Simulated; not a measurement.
**Collinear magnetic orders of Gd2InNi2**

Wanted: the moments of Gd2InNi2 and the energy of each order that was tried.

Main program and level: unnamed code; PBEsol with U = 6 eV on Gd f; plane-wave spin-polarised DFT, collinear, default PAW files, self-consistent single point.

### 1. The structure

The structure is orthorhombic, space group Cmmm (No. 65). Conventional cell: a = 3.874 Å, b = 14.240 Å, c = 3.763 Å, α = 90.00°, β = 90.00°, γ = 90.00°. Gd has 6 Ni at 2.85 to 2.98 Å nearest. Nearest to In lie 2 Ni at 2.85 Å. Nearest to Ni lie 2 Ni at 2.40 Å and 6 Gd at 2.85 to 2.98 Å and 1 In at 2.85 Å. Farther neighbours are not listed.

### 2. Order 1, typed as ferro ++++

The first start has every moment pointing the same way.

input.yaml

```yaml
crystal:
  lattice:
    - [1.93712009, -7.11978855, 0.0]
    - [1.93712009, 7.11978855, 0.0]
    - [0.0, 0.0, 3.76263584]
  atoms:
    - { symbol: Gd, position: [0.36297805, 0.63702195, 0.5], spin: 7.0 }
    - { symbol: Gd, position: [0.63702195, 0.36297805, 0.5], spin: 7.0 }
    - { symbol: In, position: [0.0, 0.0, 0.0] }
    - { symbol: Ni, position: [0.20031101, 0.79968899, 0.0], spin: 1.0 }
    - { symbol: Ni, position: [0.79968899, 0.20031101, 0.0], spin: 1.0 }
magnetization:
  spin_polarized: true
kpoints:
  mp_grid: { grid: [10, 10, 10] }
hamiltonian:
  xc: pbesol
  hubbard:
    sites: [{ species: Gd, l: f, u_eff: 6.0 }]
    projectors: ortho-atomic
scf:
  occupations: { method: fermi_dirac, width: 0.1 }
  lower_state_search: "off"
checkpoint:
  write: ground.run
  compress: false
  write_wavefunctions: false
  write_every: 100000
output:
  write_density: true
  write_potential: true
  elf: true
  volumetric_format: npy
```

Launch:

```console
> dft run input.yaml --threads 4 --pin off --max-ram 8192MiB --backend cpu --events-out ev --progress --plain --runs-dir out
```

Numbers of over 12 decimals in the logs are rounded to 6 here.

The log of the run:

```text
Engine: dft, aarch64-unknown-linux-gnu
Pseudopotentials: kind: paw
Pseudopotential: Gd, paw, valence charge 18, recommended cutoff 420 eV (normal), Gd.paw
Pseudopotential: In, paw, valence charge 13, recommended cutoff 420 eV (normal), In.paw
Pseudopotential: Ni, paw, valence charge 18, recommended cutoff 420 eV (normal), Ni.paw
Functional definition: PBEsol
  exchange = pbesol_x
  correlation = pbesol_c
Crystal: 5 atoms, lattice volume = 103.788 Å³
Basis set: ecut = 420 eV, 2037 PW (Γ)
Bands: 61, of which v1, the nominal top of the filled ones, is band 43 counted from 1 (42 counted from 0)
Symmetry: 8 space group operations
Space group: Cmmm (ITA 65), of the structure as read, at distance tolerance 4.7e-5 Å
Magnetic group: BNS 65.481 (UNI 579), of the structure as read, at distance tolerance 4.7e-5 Å
k-points: 186 of 1000
Non-local potential: Gd, projectors of the file, l = 0: 3, l = 1: 2, l = 2: 2, l = 3: 3
Non-local potential: In, projectors of the file, l = 0: 2, l = 1: 2, l = 2: 2, l = 3: 2
Non-local potential: Ni, projectors of the file, l = 0: 3, l = 1: 2, l = 2: 3, l = 3: 1
PAW form: soft (Blöchl's): semilocal exchange-correlation on the pseudo side does not see the compensation charge
PAW frozen core: Gd, regenerated for the run's functional, and the local potential with it (the file was generated under x = pbe(κ = 0.804, μ = 0.219515), c = pbe(β = 0.066725))
PAW frozen core: In, regenerated for the run's functional, and the local potential with it (the file was generated under x = pbe(κ = 0.804, μ = 0.219515), c = pbe(β = 0.066725))
PAW frozen core: Ni, regenerated for the run's functional, and the local potential with it (the file was generated under x = pbe(κ = 0.804, μ = 0.219515), c = pbe(β = 0.066725))
PAW one-centre angular grid: Gd, 590 points (default); XC on 64 Gauss nodes
PAW one-centre angular grid: In, 590 points (default); XC on 64 Gauss nodes
PAW one-centre angular grid: Ni, 590 points (default); XC on 64 Gauss nodes
Initial density: superposition of atomic densities (chi_scale 0.1, normalization cell, long waves kept (reshape's long-wave potential 0.01 eV rms))
Starting moments: Σ|m| = 16 μB on 4 of 5 sites
Initial wavefunctions: pseudopotential atomic-orbital guess
Functional: x = pbesol(κ = 0.804, μ = 0.123457), c = pbesol(β = 0.046)
SCF iter   1: F=—  HF=-35588.824100 eV  |F-HF|=—  |Δ(HF+E_count)|=         —  Δρ=2.45e-1 (↑1.95e-1 ↓2.45e-1)  dr2=8.89e0  dr2_m=4.56e1  M=15.842 μB ∫|m|=15.849 μB  β_m=0.30  ethr=3.10e-3  ⟨swp⟩=5.9  Hψ=77893  notcnv=0  defer=44
preconditioner: auto → Kerker (q_TF=auto, 2.639 Å⁻¹)  [metal: Δε(μ)=0.001 eV  Ē_g=11.539 eV  σ=0.100 eV  W_gap=0.00  n_scr=30 (ndim 8)  ℏωp=29.4 eV  f_vac=0.000  D(μ)=4.02/eV (n_scr^D=30)]
spin=Collinear: Kerker preconditioning applied to the charge; magnetization (m = ρ↑ − ρ↓) channel mixes plain (no charge-response kernel on spin).
SCF iter   2: F=—  HF=-35590.851842 eV  |F-HF|=—  |Δ(HF+E_count)|=    2.03e0  Δρ=1.72e-1 (↑1.48e-1 ↓1.72e-1)  dr2=4.15e0  dr2_m=2.42e1  M=15.607 μB ∫|m|=15.616 μB  β_m=0.30  ethr=3.10e-3  ⟨swp⟩=2.7  Hψ=40358  notcnv=0  defer=1254
SCF iter   3: F=—  HF=-35591.944572 eV  |F-HF|=—  |Δ(HF+E_count)|=    1.09e0  Δρ=1.25e-1 (↑1.13e-1 ↓1.25e-1)  dr2=1.99e0  dr2_m=1.32e1  M=15.280 μB ∫|m|=15.292 μB  β_m=0.30  ethr=3.10e-3  ⟨swp⟩=2.3  Hψ=39198  notcnv=0  defer=1259
SCF iter   4: F=—  HF=-35592.653249 eV  |F-HF|=—  |Δ(HF+E_count)|=   7.09e-1  Δρ=8.62e-2 (↑8.62e-2 ↓8.43e-2)  dr2=2.25e-1  dr2_m=6.89e0  M=15.138 μB ∫|m|=15.159 μB  β_m=0.30  ethr=2.34e-3  ⟨swp⟩=2.4  Hψ=32603  notcnv=0  defer=872
SCF iter   5: F=—  HF=-35592.987334 eV  |F-HF|=—  |Δ(HF+E_count)|=   3.34e-1  Δρ=6.35e-2 (↑6.35e-2 ↓5.98e-2)  dr2=2.93e-2  dr2_m=3.61e0  M=14.985 μB ∫|m|=15.022 μB  β_m=0.30  ethr=2.65e-4  ⟨swp⟩=2.5  Hψ=41637  notcnv=0  defer=872
SCF iter   6: F=—  HF=-35593.225300 eV  |F-HF|=—  |Δ(HF+E_count)|=   2.38e-1  Δρ=4.60e-2 (↑4.60e-2 ↓4.25e-2)  dr2=3.94e-2  dr2_m=1.86e0  M=14.873 μB ∫|m|=14.936 μB  β_m=0.30  ethr=3.45e-5  ⟨swp⟩=2.5  Hψ=44818  notcnv=0  defer=1111
SCF iter   7: F=—  HF=-35593.345599 eV  |F-HF|=—  |Δ(HF+E_count)|=   1.20e-1  Δρ=3.32e-2 (↑3.32e-2 ↓3.09e-2)  dr2=9.53e-3  dr2_m=9.78e-1  M=14.783 μB ∫|m|=14.885 μB  β_m=0.30  ethr=3.45e-5  ⟨swp⟩=2.5  Hψ=34829  notcnv=0  defer=1111
SCF iter   8: F=—  HF=-35593.408704 eV  |F-HF|=—  |Δ(HF+E_count)|=   6.31e-2  Δρ=2.37e-2 (↑2.25e-2 ↓2.37e-2)  dr2=1.25e-3  dr2_m=5.08e-1  M=14.712 μB ∫|m|=14.862 μB  β_m=0.30  ethr=1.12e-5  ⟨swp⟩=2.2  Hψ=38136  notcnv=0  defer=1182
Mixer restart at iter 8: flushing history
spin-set hold released at iteration 8 (site moments contracting): the magnetisation degrees of freedom join the quasi-Newton model from the next iteration; the mixer history was flushed
SCF iter   9: F=—  HF=-35593.442956 eV  |F-HF|=—  |Δ(HF+E_count)|=   3.43e-2  Δρ=1.73e-2 (↑1.67e-2 ↓1.73e-2)  dr2=4.78e-4  dr2_m=2.74e-1  M=14.659 μB ∫|m|=14.858 μB  β_m=0.65  ethr=1.47e-6  ⟨swp⟩=2.0  Hψ=34731  notcnv=0  defer=1182
[...]
SCF iter  14: F=—  HF=-35593.487773 eV  |F-HF|=—  |Δ(HF+E_count)|=   2.89e-5  Δρ=1.64e-4 (↑1.64e-4 ↓4.31e-5)  dr2=3.59e-5  dr2_m=6.46e-6  M=14.452 μB ∫|m|=14.909 μB  β_m=0.71  ethr=5.62e-7  ⟨swp⟩=1.5  Hψ=24368  notcnv=0  defer=1172
SCF iter  15: F=—  HF=-35593.487777 eV  |F-HF|=—  |Δ(HF+E_count)|=   4.87e-6  Δρ=8.06e-5 (↑6.38e-5 ↓8.06e-5)  dr2=1.66e-5  dr2_m=2.15e-7  M=14.453 μB ∫|m|=14.913 μB  β_m=0.82  ethr=4.23e-8  ⟨swp⟩=1.5  Hψ=23984  notcnv=0  defer=1178
SCF iter  16: F=—  HF=-35593.487777 eV  |F-HF|=—  |Δ(HF+E_count)|=   5.09e-7  Δρ=2.03e-5 (↑8.16e-6 ↓2.03e-5)  dr2=5.15e-7  dr2_m=6.49e-8  M=14.454 μB ∫|m|=14.914 μB  β_m=0.91  ethr=1.95e-8  ⟨swp⟩=1.1  Hψ=21494  notcnv=0  defer=1178
iter 17 met the thresholds in force, and the SCF goes on: an eigenvalue changes by 0.86 meV, over its tolerance of 0.50 meV (output.eigenvalues, Limitations)
SCF iter  17: F=-35593.487777 eV  HF=-35593.487777 eV  |F-HF|=2.68e-8  |Δ(HF+E_count)|=   6.97e-8  Δρ=5.94e-6 (↑5.94e-6 ↓1.57e-6)  dr2=3.00e-8  dr2_m=1.01e-8  M=14.454 μB ∫|m|=14.915 μB  β_m=0.92  ethr=1.18e-10  ⟨swp⟩=9.8  Hψ=84252  notcnv=0
iter 18 met the thresholds in force, and the SCF goes on: an eigenvalue changes by 0.97 meV, over its tolerance of 0.50 meV (output.eigenvalues, Limitations)
SCF iter  18: F=-35593.487777 eV  HF=-35593.487777 eV  |F-HF|=3.73e-8  |Δ(HF+E_count)|=   1.26e-8  Δρ=3.97e-6 (↑2.92e-6 ↓3.97e-6)  dr2=4.31e-8  dr2_m=5.36e-10  M=14.454 μB ∫|m|=14.915 μB  β_m=1.00  ethr=3.53e-11  ⟨swp⟩=1.7  Hψ=57215  notcnv=0
Mixer restart at iter 18: flushing history
SCF iter  19: F=-35593.487770 eV  HF=-35593.487777 eV  |F-HF|=7.63e-6  |Δ(HF+E_count)|=   4.97e-7  Δρ=4.85e-5 (↑4.85e-5 ↓3.89e-5)  dr2=7.90e-6  dr2_m=2.26e-8  M=14.454 μB ∫|m|=14.915 μB  β_m=1.00  ethr=3.53e-11  ⟨swp⟩=2.9  Hψ=39796  notcnv=0  κ⁻¹=1.0e0(r=1)
SCF iter  20: F=-35593.487777 eV  HF=-35593.487777 eV  |F-HF|=3.12e-9  |Δ(HF+E_count)|=   4.98e-7  Δρ=6.21e-7 (↑6.21e-7 ↓4.97e-7)  dr2=3.63e-9  dr2_m=1.37e-10  M=14.454 μB ∫|m|=14.915 μB  ethr=3.53e-11  ⟨swp⟩=1.7  Hψ=68260  notcnv=0
SCF 1 converged in 20 iterations: F = -35593.487777 eV  dr2 = 3.63e-9
  greatest PAW one-centre occupation: 1.001 electrons in one spin orbital (limit 2), on the Ni atom at site 4 (counted from 0), in its partial waves of l = 1
SCF converged after 20 iterations
an eigenvalue changed by more than its tolerance at an iteration that met the thresholds in force, so the SCF went on 2 times, its first undamped step at iteration 18: the last check found none over its tolerance
Magnetization: 14.4540 μB (49.7270 up, 35.2730 down)
Absolute magnetization: 14.9131 μB (∫|ρ↑−ρ↓|, with the PAW one-centre terms)
Spin contamination: 0.1023 ħ² per cell (⟨S²⟩ above its minimum at these occupations)
Per-site moments (μB) at R_I (Å): [(7.074902, 1.174283), (7.074902, 1.174283), (-0.0011502, 1.176592), (-0.106883, 0.989565), (-0.106883, 0.989565)]
Free energy (F): -35593.487777 eV
Harris-Foulkes:  -35593.487777 eV  (|F-HF|=3.12e-9)
Internal energy: -35593.375544 eV  (E = F + TS)
E sigma→0 (E₀):  -35593.431660 eV
Entropy (-TS):   -0.112233 eV (-22.447 meV/atom)
Fermi energy:    14.117435 eV
--- Per-component energies (eV) ---
  E_band       = -714.656445
  E_kinetic    = 1625.764069
  E_local      = -14699.744980  (includes V_loc(G=0)·N_el)
  E_nonlocal   = 2220.192504
  E_hartree    = 6287.049053
  E_xc         = -848.769751
  E_vxc        = -827.213394  (∫ρ·V_xc dr)
  E_hubbard    = 0.198826  (on-site DFT+U / exact-exchange correction)
  E_vhub       = -41.723370  (the Hubbard potential's part of the band-sum identity)
  E_paw        = -19968.280186  (= ΣΔE_a)
  E_vpaw       = -1566.028221  (= ΣTr[D̂ρ^β])
  E_aug_tail   = 0.001076  (compensation charges beyond the density's cutoff)
  E_ewald      = -10211.738976
  E_core_change = 1.952822  (= ΣΔE_core)
  E_smearing   = -0.112233  (= −TS)
  E_closure    = -0.000000  (closes the sum)
  Σ components = -35593.487777   (vs F -35593.487777, Δ=0.00e0)
--- Band table (eV; the first three rows and the last of 372) ---
  k-point 0 ↑: bands = [... 39 lower, 11.1451, 11.7606, 11.7662, 12.1696, 12.3163, 12.7972, 12.8027, 13.2020, ... 14 higher]
  k-point 1 ↑: bands = [... 39 lower, 11.1938, 11.6759, 11.8597, 12.1073, 12.3290, 12.7595, 12.8138, 13.1943, ... 14 higher]
  k-point 2 ↑: bands = [... 39 lower, 11.3014, 11.6253, 11.9318, 11.9704, 12.3966, 12.6698, 12.8446, 13.1649, ... 14 higher]
  k-point 185 ↓: bands = [... 39 lower, 17.2572, 17.2711, 17.3002, 17.3185, 17.4034, 17.4036, 17.4185, 17.4411, ... 14 higher]
Occupation matrices written to <dir>
```

Wall time 1.7 min (4 threads of Arm Neoverse V1, shared host); peak memory 2 GiB; 6.6 min of CPU time.

In the SCF lines HF is the Harris–Foulkes energy and dr2 the Hartree energy of the density residual, in eV; the loop may stop once dr2 is under the threshold and the program's other checks hold. Hψ counts applications of the Hamiltonian.

Site moment by atom:

| atom | site moment (μB) |
| --- | --- |
| Gd1 | 7.07 |
| Gd2 | 7.07 |
| In3 | 0.00 |
| Ni4 | -0.11 |
| Ni5 | -0.11 |

The run ends ferromagnetic, with moments up to 7.07 μB; some typed moments fell under 0.15 μB.

Spin density in the bc plane of the conventional cell at fractional x = 0.000, with atoms of Gd and In and Ni within 0.2 Å of it.

Values in units of 1e0 e/Å³, 6 rows by 16 columns, each cell a mean:
```
 0.0  0.0  0.0 -0.1  0.0  0.0  0.0  0.0  0.0  0.0  0.0  0.0 -0.1  0.0  0.0  0.0
 0.0  0.0  0.0  0.0  0.0  0.3  0.2  0.0  0.0  0.1  0.4  0.0  0.0  0.0  0.0  0.0
 0.0  0.0  0.0  0.0  0.1  5.7  3.7  0.0  0.0  1.9  7.3  0.2  0.0  0.0  0.0  0.0
 0.0  0.0  0.0  0.0  0.0  3.9  2.5  0.0  0.0  1.3  5.0  0.1  0.0  0.0  0.0  0.0
 0.0  0.0  0.0  0.0  0.0  0.1  0.1  0.0  0.0  0.0  0.1  0.0  0.0  0.0  0.0  0.0
 0.0  0.0  0.0 -0.2  0.0  0.0  0.0  0.0  0.0  0.0  0.0  0.0 -0.1 -0.1  0.0  0.0
```
Columns run along b (14.2 Å), rows up along c (3.8 Å), edges of the conventional cell, whose origin can differ from the input's. Atoms in or near the plane, at fractional coordinates: Gd at (0.64, 0.50), Gd at (0.36, 0.50), In at (0.00, 0.00), Ni at (0.80, 0.00), Ni at (0.20, 0.00).

Valence density in the bc plane of the conventional cell at fractional x = 0.000, with atoms of Gd and In and Ni within 0.2 Å of it. It is the smooth field of the valence electrons, not physical close to the nuclei.

Values in e/Å³, 6 rows by 16 columns, each cell a mean:
```
 4  0  3 13  0  0  0  0  0  0  0  0 10  6  0  3
 0  0  0  0  0  1  1  0  0  1  2  0  0  0  0  0
 0  0  0  0  0  7  5  0  0  3  9  1  0  0  0  0
 0  0  0  0  0  6  4  0  0  3  7  1  0  0  0  0
 1  0  0  1  0  1  0  0  0  0  1  0  1  1  0  1
 6  0  4 21  1  0  0  0  0  0  0  0 16  9  0  4
```
Columns run along b (14.2 Å), rows up along c (3.8 Å), edges of the conventional cell, whose origin can differ from the input's. Atoms in or near the plane, at fractional coordinates: Gd at (0.64, 0.50), Gd at (0.36, 0.50), In at (0.00, 0.00), Ni at (0.80, 0.00), Ni at (0.20, 0.00).

ELF in the bc plane of the conventional cell at fractional x = 0.000, with atoms of Gd and In and Ni within 0.2 Å of it. It is the smooth field of the valence electrons, not physical close to the nuclei.

Values, 6 rows by 16 columns, each cell a mean:
```
0.13 0.31 0.26 0.38 0.26 0.18 0.11 0.32 0.37 0.13 0.15 0.26 0.34 0.29 0.31 0.17
0.27 0.36 0.29 0.23 0.20 0.49 0.45 0.20 0.24 0.36 0.55 0.22 0.23 0.27 0.37 0.28
0.36 0.26 0.27 0.31 0.28 0.68 0.70 0.21 0.17 0.66 0.66 0.38 0.29 0.29 0.24 0.35
0.34 0.29 0.29 0.31 0.26 0.72 0.70 0.20 0.18 0.63 0.72 0.35 0.28 0.30 0.27 0.34
0.25 0.36 0.27 0.22 0.21 0.34 0.31 0.22 0.27 0.25 0.39 0.21 0.22 0.26 0.37 0.26
0.10 0.30 0.27 0.46 0.27 0.22 0.12 0.34 0.38 0.14 0.18 0.29 0.40 0.33 0.29 0.14
```
Columns run along b (14.2 Å), rows up along c (3.8 Å), edges of the conventional cell, whose origin can differ from the input's. Atoms in or near the plane, at fractional coordinates: Gd at (0.64, 0.50), Gd at (0.36, 0.50), In at (0.00, 0.00), Ni at (0.80, 0.00), Ni at (0.20, 0.00).

### 3. Run 2 (antiferro +−+−)

Now an order with opposed moments, at the same cutoff and smearing.

input.yaml, the sections that differ from step 2:

```yaml
crystal:
  lattice:
    - [1.93712009, -7.11978855, 0.0]
    - [1.93712009, 7.11978855, 0.0]
    - [0.0, 0.0, 3.76263584]
  atoms:
    - { symbol: Gd, position: [0.36297805, 0.63702195, 0.5], spin: 7.0 }
    - { symbol: Gd, position: [0.63702195, 0.36297805, 0.5], spin: -7.0 }
    - { symbol: In, position: [0.0, 0.0, 0.0] }
    - { symbol: Ni, position: [0.20031101, 0.79968899, 0.0], spin: 1.0 }
    - { symbol: Ni, position: [0.79968899, 0.20031101, 0.0], spin: -1.0 }
# magnetization, kpoints, hamiltonian, scf, checkpoint: as in step 2
# output: removed
```

The log of the run:

```text
[...]
Crystal: 5 atoms, lattice volume = 103.788 Å³
Basis set: ecut = 420 eV, 2037 PW (Γ)
Bands: 61, of which v1, the nominal top of the filled ones, is band 43 counted from 1 (42 counted from 0)
Symmetry: 4 space group operations
[...]
k-points: 186 of 1000 (time reversal used)
[...]
Starting moments: Σ|m| = 16 μB on 4 of 5 sites
Starting magnetic order: antiferromagnet; an inversion exchanges its spin sublattices: spin-degenerate at every k-point
[...]
SCF iter   1: F=—  HF=-35589.092805 eV  |F-HF|=—  |Δ(HF+E_count)|=         —  Δρ=2.18e-1 (↑2.18e-1 ↓2.18e-1)  dr2=7.95e0  dr2_m=4.45e1  M=0.000 μB ∫|m|=15.782 μB  β_m=0.30  ethr=3.10e-3  ⟨swp⟩=5.3  Hψ=77015  notcnv=0  defer=626
[...]
SCF iter  19: F=-35593.479557 eV  HF=-35593.479557 eV  |F-HF|=3.30e-9  |Δ(HF+E_count)|=   2.74e-9  Δρ=1.14e-6 (↑1.14e-6 ↓8.87e-7)  dr2=3.11e-9  dr2_m=1.47e-10  M=-0.000 μB ∫|m|=14.702 μB  ethr=9.16e-11  ⟨swp⟩=1.4  Hψ=46174  notcnv=0
SCF 1 converged in 19 iterations: F = -35593.479557 eV  dr2 = 3.11e-9
[...]
SCF converged after 19 iterations
[...]
Magnetization: -0.0000 μB (42.5000 up, 42.5000 down)
Absolute magnetization: 14.7037 μB (∫|ρ↑−ρ↓|, with the PAW one-centre terms)
[...]
Per-site moments (μB) at R_I (Å): [(7.061732, 1.174283), (-7.061730, 1.174283), (3.5328053870018587e-8, 1.176592), (0.051218, 0.989565), (-0.051224, 0.989565)]
Free energy (F): -35593.479557 eV
[...]
Internal energy: -35593.367800 eV  (E = F + TS)
E sigma→0 (E₀):  -35593.423678 eV
Entropy (-TS):   -0.111756 eV (-22.351 meV/atom)
Fermi energy:    14.116115 eV
[...]
Occupation matrices written to <dir>
```

It took 2.5 min on 4 threads; peak memory 2.1 GiB.

Site moment by atom:

| atom | site moment (μB) |
| --- | --- |
| Gd1 | 7.06 |
| Gd2 | -7.06 |
| In3 | 0.00 |
| Ni4 | 0.05 |
| Ni5 | -0.05 |

The run ends antiferromagnetic, with moments up to 7.06 μB; some typed moments fell under 0.15 μB, 1.64 meV an atom above the first run in free energy.

### 4. Run 3 (antiferro q=(0,0,1/2) +−+−+−−+)

Wavevectors q are in fractions of the reciprocal vectors of the first cell as typed.

This order needs a doubled cell of 10 atoms.

input.yaml, the sections that differ from step 3:

```yaml
crystal:
  lattice:
    - [1.93712009, -7.11978855, 0.0]
    - [1.93712009, 7.11978855, 0.0]
    - [0.0, 0.0, 7.52527168]
  atoms:
    - { symbol: Gd, position: [0.36297805, 0.63702195, 0.25], spin: 7.0 }
    - { symbol: Gd, position: [0.36297805, 0.63702195, 0.75], spin: -7.0 }
    - { symbol: Gd, position: [0.63702195, 0.36297805, 0.25], spin: 7.0 }
    - { symbol: Gd, position: [0.63702195, 0.36297805, 0.75], spin: -7.0 }
    - { symbol: In, position: [0.0, 0.0, 0.0] }
    - { symbol: In, position: [0.0, 0.0, 0.5] }
    - { symbol: Ni, position: [0.20031101, 0.79968899, 0.0], spin: 1.0 }
    - { symbol: Ni, position: [0.20031101, 0.79968899, 0.5], spin: -1.0 }
    - { symbol: Ni, position: [0.79968899, 0.20031101, 0.0], spin: -1.0 }
    - { symbol: Ni, position: [0.79968899, 0.20031101, 0.5], spin: 1.0 }
kpoints:
  mp_grid: { grid: [10, 10, 5] }
# magnetization, hamiltonian, scf, checkpoint: as in step 3
```

The log of the run:

```text
[...]
Crystal: 10 atoms, lattice volume = 207.575 Å³
Basis set: ecut = 420 eV, 4069 PW (Γ)
Bands: 122, of which v1, the nominal top of the filled ones, is band 85 counted from 1 (84 counted from 0)
Symmetry: 4 space group operations
[...]
k-points: 141 of 500
[...]
Starting moments: Σ|m| = 32 μB on 8 of 10 sites
[...]
Free energy (F): -71186.960626 eV
[...]
Internal energy: -71186.736845 eV  (E = F + TS)
E sigma→0 (E₀):  -71186.848736 eV
Entropy (-TS):   -0.223781 eV (-22.378 meV/atom)
Fermi energy:    14.116003 eV
[...]
Occupation matrices written to <dir>
[key lines of the parts left out:]
SCF converged after 17 iterations
Magnetization: 0.0000 μB (85.0000 up, 85.0000 down)
```

Elapsed: 1.7 min, on 4 threads; peak memory 5 GiB; 6.9 min of CPU time.

Site moment by atom:

```
atom  site moment (μB)
 Gd1              7.06
 Gd2             -7.06
 Gd3              7.06
 Gd4             -7.06
 In5              0.00
 In6              0.00
 Ni7              0.00
 Ni8              0.00
 Ni9              0.00
Ni10              0.00
```

The run ends antiferromagnetic, with moments up to 7.06 μB; some typed moments fell under 0.15 μB, 1.49 meV an atom above the first run in free energy.

(Part 1 of 2 ends here.)

[Logs and program files are shortened in this print: banners, set-up blocks, solver, clock and traceback lines can be left out without a mark of their own.]

[Logs are printed without paths, hosts, clocks, repeated set-up lines and the standing remarks that a program may print on its own settings, such as how far it seeks lower states.]

[Hosts, paths, dates, database ids (printed as entryN), source tags and the programs' standing remarks are cut or masked in the printed files.]

[Where a cell is said to come from a database of computed structures, the database is the Materials Project.]
